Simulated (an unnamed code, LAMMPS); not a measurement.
# Glassy 75SiO2-21Na2O-4CoO (mol %) (71 atoms): cost and accuracy of settings

One fixed geometry of glassy 75SiO2-21Na2O-4CoO (mol %) (71 atoms) is solved on a ladder of settings. A setting counts as converged where the r.m.s. difference of forces stays under 1 % of the r.m.s. force.

Main program and level: unnamed code; Kohn-Sham DFT, PBE, PAW (set soft_2), plane waves.

### 1. The structure

The cell holds 71 atoms: 18 Si, 10 Na, 1 Co and 42 O. Its edges and angles: a = 9.925 Å, b = 9.925 Å, c = 9.925 Å, α = 90.0°, β = 90.0°, γ = 90.0°. 71 atoms (18 Si, 10 Na, 1 Co, 42 O) placed at random at 2.44 g/cm³, melted at 4000 K for 10 ps at fixed volume with the Morse and Coulomb pair potential with partial charges (Pedone, Malavasi, Menziani, Cormack and Segre, J. Phys. Chem. B 110, 11780 (2006)). Quenched from 4000 K to 300 K at 30 K/ps and fixed volume, held 10 ps at zero pressure.

Before any run, some limits are plain. The quench rate of 30 K/ps is orders of magnitude faster than experiment, which tends to freeze in extra defects. The network of bonds at the start is that of the classical potential that made the cell, and needn't be the one that DFT or experiment would give. Without a Hubbard term or exact exchange, open shells on Co are likely too delocalised.

### 2. The classical run that made the cell

A classical potential makes the cell.

This step: classical MD, Morse and Coulomb pair potential with partial charges (Pedone, Malavasi, Menziani, Cormack and Segre, J. Phys. Chem. B 110, 11780 (2006)) (LAMMPS 22 Jul 2025 - Update 4).

in.lmp reads:

```
# melt-quench of Si18Na10Co1O42
units metal
atom_style charge
boundary p p p
region box block 0 9.9985 0 9.9985 0 9.9985
create_box 4 box
mass 1 28.0850   # Si
mass 2 22.9898   # Na
mass 3 58.9332   # Co
mass 4 15.9990   # O
create_atoms 1 random 18 70352 NULL overlap 1.5 maxtry 2000
create_atoms 2 random 10 70359 NULL overlap 1.5 maxtry 2000
create_atoms 3 random 1 70366 NULL overlap 1.5 maxtry 2000
create_atoms 4 random 42 70373 NULL overlap 1.5 maxtry 2000
pair_style hybrid/overlay pedone 5.5 coul/long 8.0
pair_coeff * * coul/long
pair_coeff 1 4 pedone 0.340554 2.006700 2.100000 1   # Si-O
pair_coeff 2 4 pedone 0.023363 1.763867 3.006315 5   # Na-O
pair_coeff 3 4 pedone 0.012958 2.361272 2.756282 3   # Co-O
pair_coeff 4 4 pedone 0.042395 1.379316 3.618701 22   # O-O
set type 1 charge 2.4
set type 2 charge 0.6
set type 3 charge 1.2
set type 4 charge -1.2
kspace_style pppm 1.0e-4
neigh_modify delay 0 every 1 check yes
thermo_style custom step time temp pe press density
thermo_modify norm yes
timestep 0.002
thermo 100
min_style cg
minimize 1e-4 1e-4 200 2000
reset_timestep 0
velocity all create 4000 70353 mom yes dist gaussian
# [... 11 lines left out ...]
fix md all nvt temp 4000 300 0.2
run 61667 post no
unfix md
thermo 1666
fix md all npt temp 300 300 0.2 iso 0 0 2
run 5000 post no
unfix md
write_dump all custom glass.dump id type xs ys zs modify sort id
```

Command:

```
lmp -in in.lmp -log none -nocite
```

Numbers of over 12 decimals in the logs are rounded to 6 here.

Log:

```text
LAMMPS (22 Jul 2025 - Update 4)
Created orthogonal box = (0 0 0) to (9.9985 9.9985 9.9985)
Created 18 atoms
Created 10 atoms
Created 1 atoms
Created 42 atoms
PPPM initialization ...
  G vector (1/distance) = 0.37347046
  grid = 10 10 10
  estimated relative force accuracy = 8.4219831e-05
   Step          Time           Temp          PotEng         Press         Density
         0   0              0             -3.6479566      347120.34      2.4359761
        85   0.17           0             -14.370336     -17814.531      2.4359761
Minimization stats:
  Stopping criterion = energy tolerance
[... 17 lines left out ...]
[... 1 line left out ...]
   Step          Time           Temp          PotEng         Press         Density
[... 12 lines left out ...]
   Step          Time           Temp          PotEng         Press         Density
[... 1 line left out ...]
     68306   136.612        315.82954     -14.519713     -3937.4317      2.48857
     69972   139.944        300.32169     -14.526991     -9389.4192      2.466213
     71638   143.276        303.82919     -14.518825     -309.88239      2.490237
     72667   145.334        302.34819     -14.523437      10035.64       2.4904577
```

### 3. Plane-wave single point

The first run fixes the reference, at a cutoff of 420 eV.

input.yaml reads:

```yaml
crystal:
  lattice:
    - [9.92505, 0.0, 0.0]
    - [0.0, 9.92505, 0.0]
    - [0.0, 0.0, 9.92505]
  atoms:
    - { symbol: Si, position: [0.26251, 0.43752, 0.18458] }
    - { symbol: Si, position: [0.49441, 0.38449, 0.82426] }
    - { symbol: Si, position: [0.66102, 0.19773, 0.01974] }
    - { symbol: Si, position: [0.20654, 0.74176, 0.24242] }
    - { symbol: Si, position: [0.61316, 0.58453, 0.43026] }
    - { symbol: Si, position: [0.53459, 0.32482, 0.28772] }
    - { symbol: Si, position: [0.18532, 0.40487, 0.88227] }
    - { symbol: Si, position: [0.40163, 0.97894, 0.27042] }
    - { symbol: Si, position: [0.53285, 0.69277, 0.91409] }
    - { symbol: Si, position: [0.54921, 0.2093, 0.5823] }
    - { symbol: Si, position: [0.11692, 0.98667, 0.79973] }
    - { symbol: Si, position: [0.30166, 0.6179, 0.51132] }
    - { symbol: Si, position: [0.14177, 0.34161, 0.45108] }
    - { symbol: Si, position: [0.28838, 0.0739, 0.55404] }
    - { symbol: Si, position: [0.65103, 0.81555, 0.19536] }
    - { symbol: Si, position: [0.2304, 0.70517, 0.81766] }
    - { symbol: Si, position: [0.95128, 0.9377, 0.21949] }
    - { symbol: Si, position: [0.7529, 0.6928, 0.6902] }
    - { symbol: Na, position: [0.88676, 0.45854, 0.97051] }
    - { symbol: Na, position: [0.93166, 0.12348, 0.57414] }
    - { symbol: Na, position: [0.40064, 0.04636, 0.95886] }
    - { symbol: Na, position: [0.74539, 0.9593, 0.46927] }
    - { symbol: Na, position: [0.86934, 0.39057, 0.65899] }
    - { symbol: Na, position: [0.89913, 0.82098, 0.94163] }
    - { symbol: Na, position: [0.84894, 0.23666, 0.33193] }
    - { symbol: Na, position: [0.73328, 0.994, 0.77047] }
    - { symbol: Na, position: [0.04496, 0.85372, 0.50865] }
    - { symbol: Na, position: [0.17733, 0.13663, 0.08407] }
    - { symbol: Co, position: [0.96789, 0.17528, 0.93734], spin: -3.0 }
    - { symbol: O, position: [0.6483, 0.04237, 0.98441] }
    - { symbol: O, position: [0.62156, 0.25187, 0.17594] }
    - { symbol: O, position: [0.35262, 0.99872, 0.42131] }
    - { symbol: O, position: [0.53611, 0.52577, 0.89065] }
    - { symbol: O, position: [0.50532, 0.24391, 0.42861] }
    - { symbol: O, position: [0.22431, 0.47342, 0.49981] }
    - { symbol: O, position: [0.62295, 0.75277, 0.78934] }
    - { symbol: O, position: [0.32969, 0.37433, 0.81914] }
    - { symbol: O, position: [0.18367, 0.9874, 0.63877] }
    - { symbol: O, position: [0.55089, 0.92364, 0.26224] }
    - { symbol: O, position: [0.83071, 0.59757, 0.79768] }
    - { symbol: O, position: [0.99448, 0.32111, 0.48315] }
    - { symbol: O, position: [0.22612, 0.70811, 0.3996] }
    - { symbol: O, position: [0.69305, 0.15344, 0.58749] }
    - { symbol: O, position: [0.65129, 0.70004, 0.32302] }
    - { symbol: O, position: [0.31396, 0.852, 0.2159] }
    - { symbol: O, position: [0.70326, 0.60915, 0.56144] }
    - { symbol: O, position: [0.37711, 0.1115, 0.18329] }
    - { symbol: O, position: [0.45267, 0.60694, 0.46796] }
    - { symbol: O, position: [0.37066, 0.72846, 0.90186] }
    - { symbol: O, position: [0.064, 0.32024, 0.83923] }
    - { symbol: O, position: [0.28495, 0.68014, 0.66085] }
    - { symbol: O, position: [0.84489, 0.80985, 0.64406] }
    - { symbol: O, position: [0.21665, 0.38267, 0.04336] }
    - { symbol: O, position: [0.98418, 0.04306, 0.11104] }
    - { symbol: O, position: [0.16019, 0.35958, 0.2891] }
    - { symbol: O, position: [0.63347, 0.44563, 0.3604] }
    - { symbol: O, position: [0.95279, 0.0002, 0.36187] }
    - { symbol: O, position: [0.20104, 0.0734, 0.88474] }
    - { symbol: O, position: [0.59651, 0.73941, 0.06] }
    - { symbol: O, position: [0.16104, 0.56659, 0.8633] }
    - { symbol: O, position: [0.41622, 0.40876, 0.23003] }
    - { symbol: O, position: [0.21133, 0.20199, 0.51158] }
    - { symbol: O, position: [0.80058, 0.86795, 0.18035] }
    - { symbol: O, position: [0.53374, 0.34756, 0.67852] }
    - { symbol: O, position: [0.79714, 0.26029, 0.98613] }
    - { symbol: O, position: [0.96531, 0.03271, 0.79661] }
    - { symbol: O, position: [0.42666, 0.11598, 0.63201] }
    - { symbol: O, position: [0.13561, 0.82977, 0.84316] }
    - { symbol: O, position: [0.05982, 0.81296, 0.21302] }
    - { symbol: O, position: [0.24696, 0.60268, 0.1786] }
    - { symbol: O, position: [0.5512, 0.27001, 0.922] }
magnetization:
  spin_polarized: true
kpoints:
  mp_grid: { grid: [2, 2, 2] }
hamiltonian:
  xc: pbe
scf:
  occupations: { method: gaussian, width: 0.025 }
output:
  forces: true
  stress: true
  populations: true
  dos:
    method: { smearing: { sigma: 0.1 } }
    de: 0.1
    projected: { site_lists: { Co: [Co], Na: [Na], O: [O], Si: [Si] } }
  eigenvalues: true
  bader: true
  write_density: true
  write_potential: true
  volumetric_format: npy
  elf: true
```

Command:

```
dft run input.yaml --threads 8 --pin off --max-ram 15872MiB --backend cpu --events-out ev --progress --plain --runs-dir out
```

Log:

```text
Engine: dft, aarch64-unknown-linux-gnu
Pseudopotentials: kind: paw
Pseudopotential: Si, paw, valence charge 4, recommended cutoff 420 eV (normal), Si.paw
Pseudopotential: Na, paw, valence charge 9, recommended cutoff 420 eV (normal), Na.paw
Pseudopotential: Co, paw, valence charge 17, recommended cutoff 420 eV (normal), Co.paw
Pseudopotential: O, paw, valence charge 6, recommended cutoff 420 eV (normal), O.paw
[... 5 lines on functional and potentials left out ...]
Crystal: 71 atoms, lattice volume = 977.683 Å³
Basis set: ecut = 420 eV, 19213 PW (Γ), exchange–correlation on 144×144×144 points (8 copies of the dense FFT grid, shifted against one another)
Bands: 288, of which v1, the nominal top of the filled ones, is band 216 counted from 1 (215 counted from 0)
Symmetry: 1 space group operations
Space group: P1 (ITA 1), of the structure as read, at distance tolerance 9.9e-5 Å
Magnetic group: BNS 1.1 (UNI 1), of the structure as read, at distance tolerance 9.9e-5 Å
k-points: 8
[... 9 lines on functional and potentials left out ...]
Initial density: superposition of atomic densities (chi_scale 0.1, normalization cell, long waves of neutral atoms (reshape's long-wave potential 2.11 eV rms, cloud 2.32 Å wide))
Starting moments: Σ|m| = 3 μB on 1 of 71 sites
Initial wavefunctions: pseudopotential atomic-orbital guess
Functional: x = pbe(κ = 0.804, μ = 0.219515), c = pbe(β = 0.066725)
SCF iter   1: F=—  HF=-55369.963455 eV  |F-HF|=—  |Δ(HF+E_count)|=         —  Δρ=7.93e-2 (↑7.93e-2 ↓5.57e-2)  dr2=1.64e2  dr2_m=3.89e0  M=-1.826 μB ∫|m|=1.931 μB  β_m=0.30  ethr=3.10e-3  ⟨swp⟩=6.0  Hψ=19659  notcnv=0  defer=374
Mixer restart at iter 1: flushing history
preconditioner: auto → Kerker (q_TF=auto, 2.380 Å⁻¹)  [metal: Δε(μ)=0.004 eV  Ē_g=16.166 eV  σ=0.025 eV  W_gap=0.10  n_scr=250 (ndim 8)  ℏωp=22.0 eV  f_vac=0.068  D(μ)=48.56/eV (n_scr^D=460)]
spin=Collinear: Kerker preconditioning applied to the charge; magnetization (m = ρ↑ − ρ↓) channel mixes plain (no charge-response kernel on spin).
SCF iter   2: F=—  HF=-55349.297794 eV  |F-HF|=—  |Δ(HF+E_count)|=         —  Δρ=3.31e-2 (↑3.31e-2 ↓3.26e-2)  dr2=4.92e1  dr2_m=2.00e-1  M=-3.000 μB ∫|m|=3.029 μB  β_m=0.30  ethr=3.10e-3  ⟨swp⟩=3.0  Hψ=9862  notcnv=0  defer=1049
Mixer restart at iter 2: flushing history
preconditioner: auto → Resta (q_TF=auto, 2.380 Å⁻¹)  ε∞=2.9  [insulator: Δε(μ)=0.028 eV  Ē_g=15.788 eV  σ=0.025 eV  W_gap=0.57  n_scr=250 (ndim 8)  ℏωp=22.0 eV  f_vac=0.069  D(μ)=19.51/eV (n_scr^D=122)  ε∞_Penn≈2.9]
spin=Collinear: Resta preconditioning applied to the charge; magnetization (m = ρ↑ − ρ↓) channel mixes plain (no charge-response kernel on spin).
SCF iter   3: F=—  HF=-55339.166239 eV  |F-HF|=—  |Δ(HF+E_count)|=    1.01e1  Δρ=2.18e-2 (↑2.18e-2 ↓2.05e-2)  dr2=2.00e1  dr2_m=1.64e-1  M=-3.000 μB ∫|m|=3.046 μB  β_m=0.52  ethr=3.10e-3  ⟨swp⟩=2.4  Hψ=7767  notcnv=0  defer=1063
SCF iter   4: F=—  HF=-55333.477058 eV  |F-HF|=—  |Δ(HF+E_count)|=    5.69e0  Δρ=6.51e-3 (↑6.51e-3 ↓6.40e-3)  dr2=2.26e0  dr2_m=2.56e-2  M=-3.000 μB ∫|m|=3.066 μB  β_m=0.62  ethr=3.10e-3  ⟨swp⟩=2.6  Hψ=7961  notcnv=0  defer=1063
SCF iter   5: F=—  HF=-55333.147675 eV  |F-HF|=—  |Δ(HF+E_count)|=   3.29e-1  Δρ=4.22e-3 (↑4.22e-3 ↓3.25e-3)  dr2=4.55e-1  dr2_m=4.85e-3  M=-3.000 μB ∫|m|=3.076 μB  β_m=0.65  ethr=5.24e-4  ⟨swp⟩=3.1  Hψ=8915  notcnv=0  defer=1071
SCF iter   6: F=—  HF=-55333.158033 eV  |F-HF|=—  |Δ(HF+E_count)|=   1.04e-2  Δρ=2.41e-3 (↑2.37e-3 ↓2.41e-3)  dr2=1.29e-1  dr2_m=4.86e-4  M=-3.000 μB ∫|m|=3.068 μB  β_m=0.58  ethr=1.06e-4  ⟨swp⟩=2.7  Hψ=8880  notcnv=0  defer=1071
SCF iter   7: F=—  HF=-55333.146042 eV  |F-HF|=—  |Δ(HF+E_count)|=   1.20e-2  Δρ=6.34e-4 (↑6.34e-4 ↓6.08e-4)  dr2=1.54e-2  dr2_m=3.59e-5  M=-3.000 μB ∫|m|=3.068 μB  β_m=0.69  ethr=2.99e-5  ⟨swp⟩=2.5  Hψ=8521  notcnv=0  defer=1071
SCF iter   8: F=—  HF=-55333.156814 eV  |F-HF|=—  |Δ(HF+E_count)|=   1.08e-2  Δρ=5.78e-4 (↑5.78e-4 ↓4.09e-4)  dr2=7.45e-3  dr2_m=1.09e-4  M=-3.000 μB ∫|m|=3.067 μB  β_m=0.71  ethr=3.58e-6  ⟨swp⟩=2.0  Hψ=7473  notcnv=0  defer=1071
SCF iter   9: F=—  HF=-55333.158431 eV  |F-HF|=—  |Δ(HF+E_count)|=   1.62e-3  Δρ=1.25e-4 (↑1.25e-4 ↓1.12e-4)  dr2=5.36e-4  dr2_m=5.99e-6  M=-3.000 μB ∫|m|=3.067 μB  β_m=0.68  ethr=1.73e-6  ⟨swp⟩=2.0  Hψ=8497  notcnv=0  defer=1071
SCF iter  10: F=—  HF=-55333.158594 eV  |F-HF|=—  |Δ(HF+E_count)|=   1.63e-4  Δρ=6.47e-5 (↑6.47e-5 ↓5.09e-5)  dr2=1.04e-4  dr2_m=1.54e-6  M=-3.000 μB ∫|m|=3.067 μB  β_m=0.79  ethr=1.24e-7  ⟨swp⟩=2.0  Hψ=6806  notcnv=0  defer=1071
SCF iter  11: F=—  HF=-55333.158653 eV  |F-HF|=—  |Δ(HF+E_count)|=   5.88e-5  Δρ=4.73e-5 (↑4.73e-5 ↓4.18e-5)  dr2=5.62e-5  dr2_m=4.73e-7  M=-3.000 μB ∫|m|=3.067 μB  β_m=0.76  ethr=2.42e-8  ⟨swp⟩=2.0  Hψ=8123  notcnv=0  defer=1071
SCF iter  12: F=—  HF=-55333.158230 eV  |F-HF|=—  |Δ(HF+E_count)|=   4.22e-4  Δρ=1.74e-5 (↑1.74e-5 ↓1.32e-5)  dr2=6.50e-6  dr2_m=2.52e-7  M=-3.000 μB ∫|m|=3.067 μB  β_m=0.72  ethr=1.30e-8  ⟨swp⟩=2.0  Hψ=8076  notcnv=0  defer=1071
SCF iter  13: F=—  HF=-55333.158229 eV  |F-HF|=—  |Δ(HF+E_count)|=   1.26e-6  Δρ=1.05e-5 (↑1.05e-5 ↓7.93e-6)  dr2=1.68e-6  dr2_m=7.49e-8  M=-3.000 μB ∫|m|=3.067 μB  β_m=0.76  ethr=1.51e-9  ⟨swp⟩=2.0  Hψ=8056  notcnv=0  defer=1071
SCF iter  14: F=—  HF=-55333.158229 eV  |F-HF|=—  |Δ(HF+E_count)|=   1.39e-7  Δρ=5.00e-6 (↑5.00e-6 ↓2.59e-6)  dr2=3.16e-7  dr2_m=3.32e-8  M=-3.000 μB ∫|m|=3.067 μB  β_m=0.88  ethr=3.89e-10  ⟨swp⟩=2.0  Hψ=8056  notcnv=0  defer=1071
SCF iter  15: F=—  HF=-55333.158229 eV  |F-HF|=—  |Δ(HF+E_count)|=   1.85e-7  Δρ=3.09e-6 (↑3.09e-6 ↓1.90e-6)  dr2=1.19e-7  dr2_m=1.24e-8  M=-3.000 μB ∫|m|=3.067 μB  β_m=0.78  ethr=7.34e-11  ⟨swp⟩=2.0  Hψ=8056  notcnv=0  defer=1071
SCF iter  16: F=-55333.158229 eV  HF=-55333.158229 eV  |F-HF|=3.18e-8  |Δ(HF+E_count)|=   1.74e-8  Δρ=2.68e-6 (↑2.68e-6 ↓1.09e-6)  dr2=6.45e-8  dr2_m=1.02e-8  M=-3.000 μB ∫|m|=3.067 μB  ethr=2.32e-11  ⟨swp⟩=18.8  Hψ=40795  notcnv=0
SCF 1 converged in 16 iterations: F = -55333.158229 eV  dr2 = 6.45e-8
  greatest PAW one-centre occupation: 1.004 electrons in one spin orbital (limit 2), on the Co atom at site 28 (counted from 0), in its partial waves of l = 1
WARN: The input density's exchange-correlation potential varies sharply where the density is thin. Do not read a vacuum level from v_tot or v_xc, or from such a field of the output density. On a cell that repeats whose density bears no net charge and no dipole along the vacuum's axis use v_es (v_loc + v_h of the components); [...]
SCF converged after 16 iterations
Magnetization: -3.0000 μB (214.0000 up, 217.0000 down)
Absolute magnetization: 3.0658 μB (∫|ρ↑−ρ↓|, with the PAW one-centre terms)
Spin contamination: 0.0051 ħ² per cell (⟨S²⟩ above its minimum at these occupations)
Per-site moments (μB) at R_I (Å): [(-2.1022203633316734e-5, 0.648040), (-6.057925156628961e-5, 0.636242), (-0.00146775, 0.628572), (-2.8689351321515092e-5, 0.639454), (-3.5867769507454285e-6, [...]
Free energy (F): -55333.158229 eV
Harris-Foulkes:  -55333.158229 eV  (|F-HF|=3.18e-8)
Internal energy: -55333.158229 eV  (E = F + TS)
E sigma→0 (E₀):  -55333.158229 eV
Fermi energy:    4.963903 eV
--- Per-component energies (eV) ---
  E_band       = -3919.136189
  E_kinetic    = 9992.183541
  E_local      = -41633.518146  (includes V_loc(G=0)·N_el)
  E_nonlocal   = 4082.019357
  E_hartree    = 15843.933699
  E_xc         = -4685.327140
  E_vxc        = -5560.292834  (∫ρ·V_xc dr)
  E_paw        = -20065.402332  (= ΣΔE_a)
  E_vpaw       = -2487.514600  (= ΣTr[D̂ρ^β])
  E_aug_tail   = 0.107659  (compensation charges beyond the density's cutoff)
  E_ewald      = -18867.154867
  E_smearing   = -0.000000  (= −TS)
  E_closure    = -0.000000  (closes the sum)
  Σ components = -55333.158229   (vs F -55333.158229, Δ=0.00e0)
--- Forces (eV/Å), atoms counted from 1 ---
  atom   1  Si    -0.17046873     0.51441664     1.68809251
  atom   2  Si    -1.93574882    -0.02355975     2.52523247
  atom   3  Si    -3.28609475    -1.94432292     0.58004277
  atom   4  Si    -1.02629351     0.81277702     1.01114429
  atom   5  Si    -1.55451345     2.27403503     0.04436502
  atom   6  Si     1.37357464    -0.40763769     2.44515153
  atom   7  Si     2.93054541     1.48545236     0.65693999
  atom   8  Si    -1.93259242     2.01775905    -1.36118903
  atom   9  Si    -0.08970554    -1.44994020    -1.00924578
  atom  10  Si    -2.21290906     2.37228474     0.08821219
  atom  11  Si    -0.36316821    -2.08655268    -4.13751838
  atom  12  Si    -1.40129029    -0.99432102     0.36504109
  atom  13  Si     3.44601571    -0.32352009    -0.14449047
  atom  14  Si     2.90116958    -0.56701899    -1.19823464
[...]
atom  70  O     -0.31695485    -1.96408105    -1.54313142
  atom  71  O     -0.95631207     0.03099640     0.11898334
  max |Σ_I F_I| component: 5.92e-5 eV/Å
--- Stress (GPa, compression-positive) ---
        8.072587       0.886211       0.697247
        0.886214       7.166606       0.139701
        0.697198       0.139688       5.605448
  P = ⅓ Tr σ = 6.9482 GPa (69.482 kbar)
--- Band table (eV; the first three rows and the last of 16) ---
  k-point 0 ↑: bands = ["-88.9907", "-52.4933", "-52.3027", "-52.2239", [... 272 levels ...], "13.4519", "13.4901", "13.6183", "13.7028", "13.7426", "13.7818", "13.8147", "13.8582", "13.9039", "13.9481", "13.9708", "14.0080"]
[...]
--- Löwdin populations: 71 sites ---
  site symbol       q [e]    m [muB]
     0     Si      2.2239    -0.0000
     1     Si      2.2253    -0.0001
     2     Si      2.3391    -0.0020
[...]
70      O      6.8300    -0.0029
  spilling = 0.010447 (of n_electrons = 431.000000)
--- Bader charges: 71 sites ---
  site symbol  charge [e]  shift [e]    m [muB]
     0     Si      3.2974     0.0100     0.0000
     1     Si      3.3121     0.0107    -0.0001
     2     Si      3.2747     0.0106    -0.0024
[...]
70      O     -1.6766     0.0049    -0.0035
  estimated error of the sums over rays = 5.3e-4 e
```

The job ended after 3.4 min (8 threads of Arm Neoverse V2, shared host; peak memory 10 GiB; 27 min of CPU time).

The program notes that the exchange-correlation potential is rough where the density is thin.

Numbers from this run:

| Property | Result |
| --- | --- |
| free energy | -55333.1582 eV |
| free energy per atom | -779.3403 eV/atom |
| SCF cycles | 16 |
| pressure | 6.948 GPa |
| r.m.s. force component | 1.471 eV/Å |
| longest force | 6.039 eV/Å |
| Fermi energy | 4.964 eV |
| gap (highest filled to lowest empty level) | 0.8371 eV |
| total moment | -3 μB |
| absolute moment | 3.066 μB |
| spilling of the projection | 0.01045 |

The r.m.s. force component of 1.5 eV/Å and the pressure of 6.9 GPa set the scale for the differences below.

[end of part 1 of 4]

[Logs are printed without paths, hosts, clocks, repeated set-up lines and the standing remarks that a program may print on its own settings, such as how far it seeks lower states.]

[Hosts, paths, dates, database ids (printed as entryN), source tags and the programs' standing remarks are cut or masked in the printed files.]
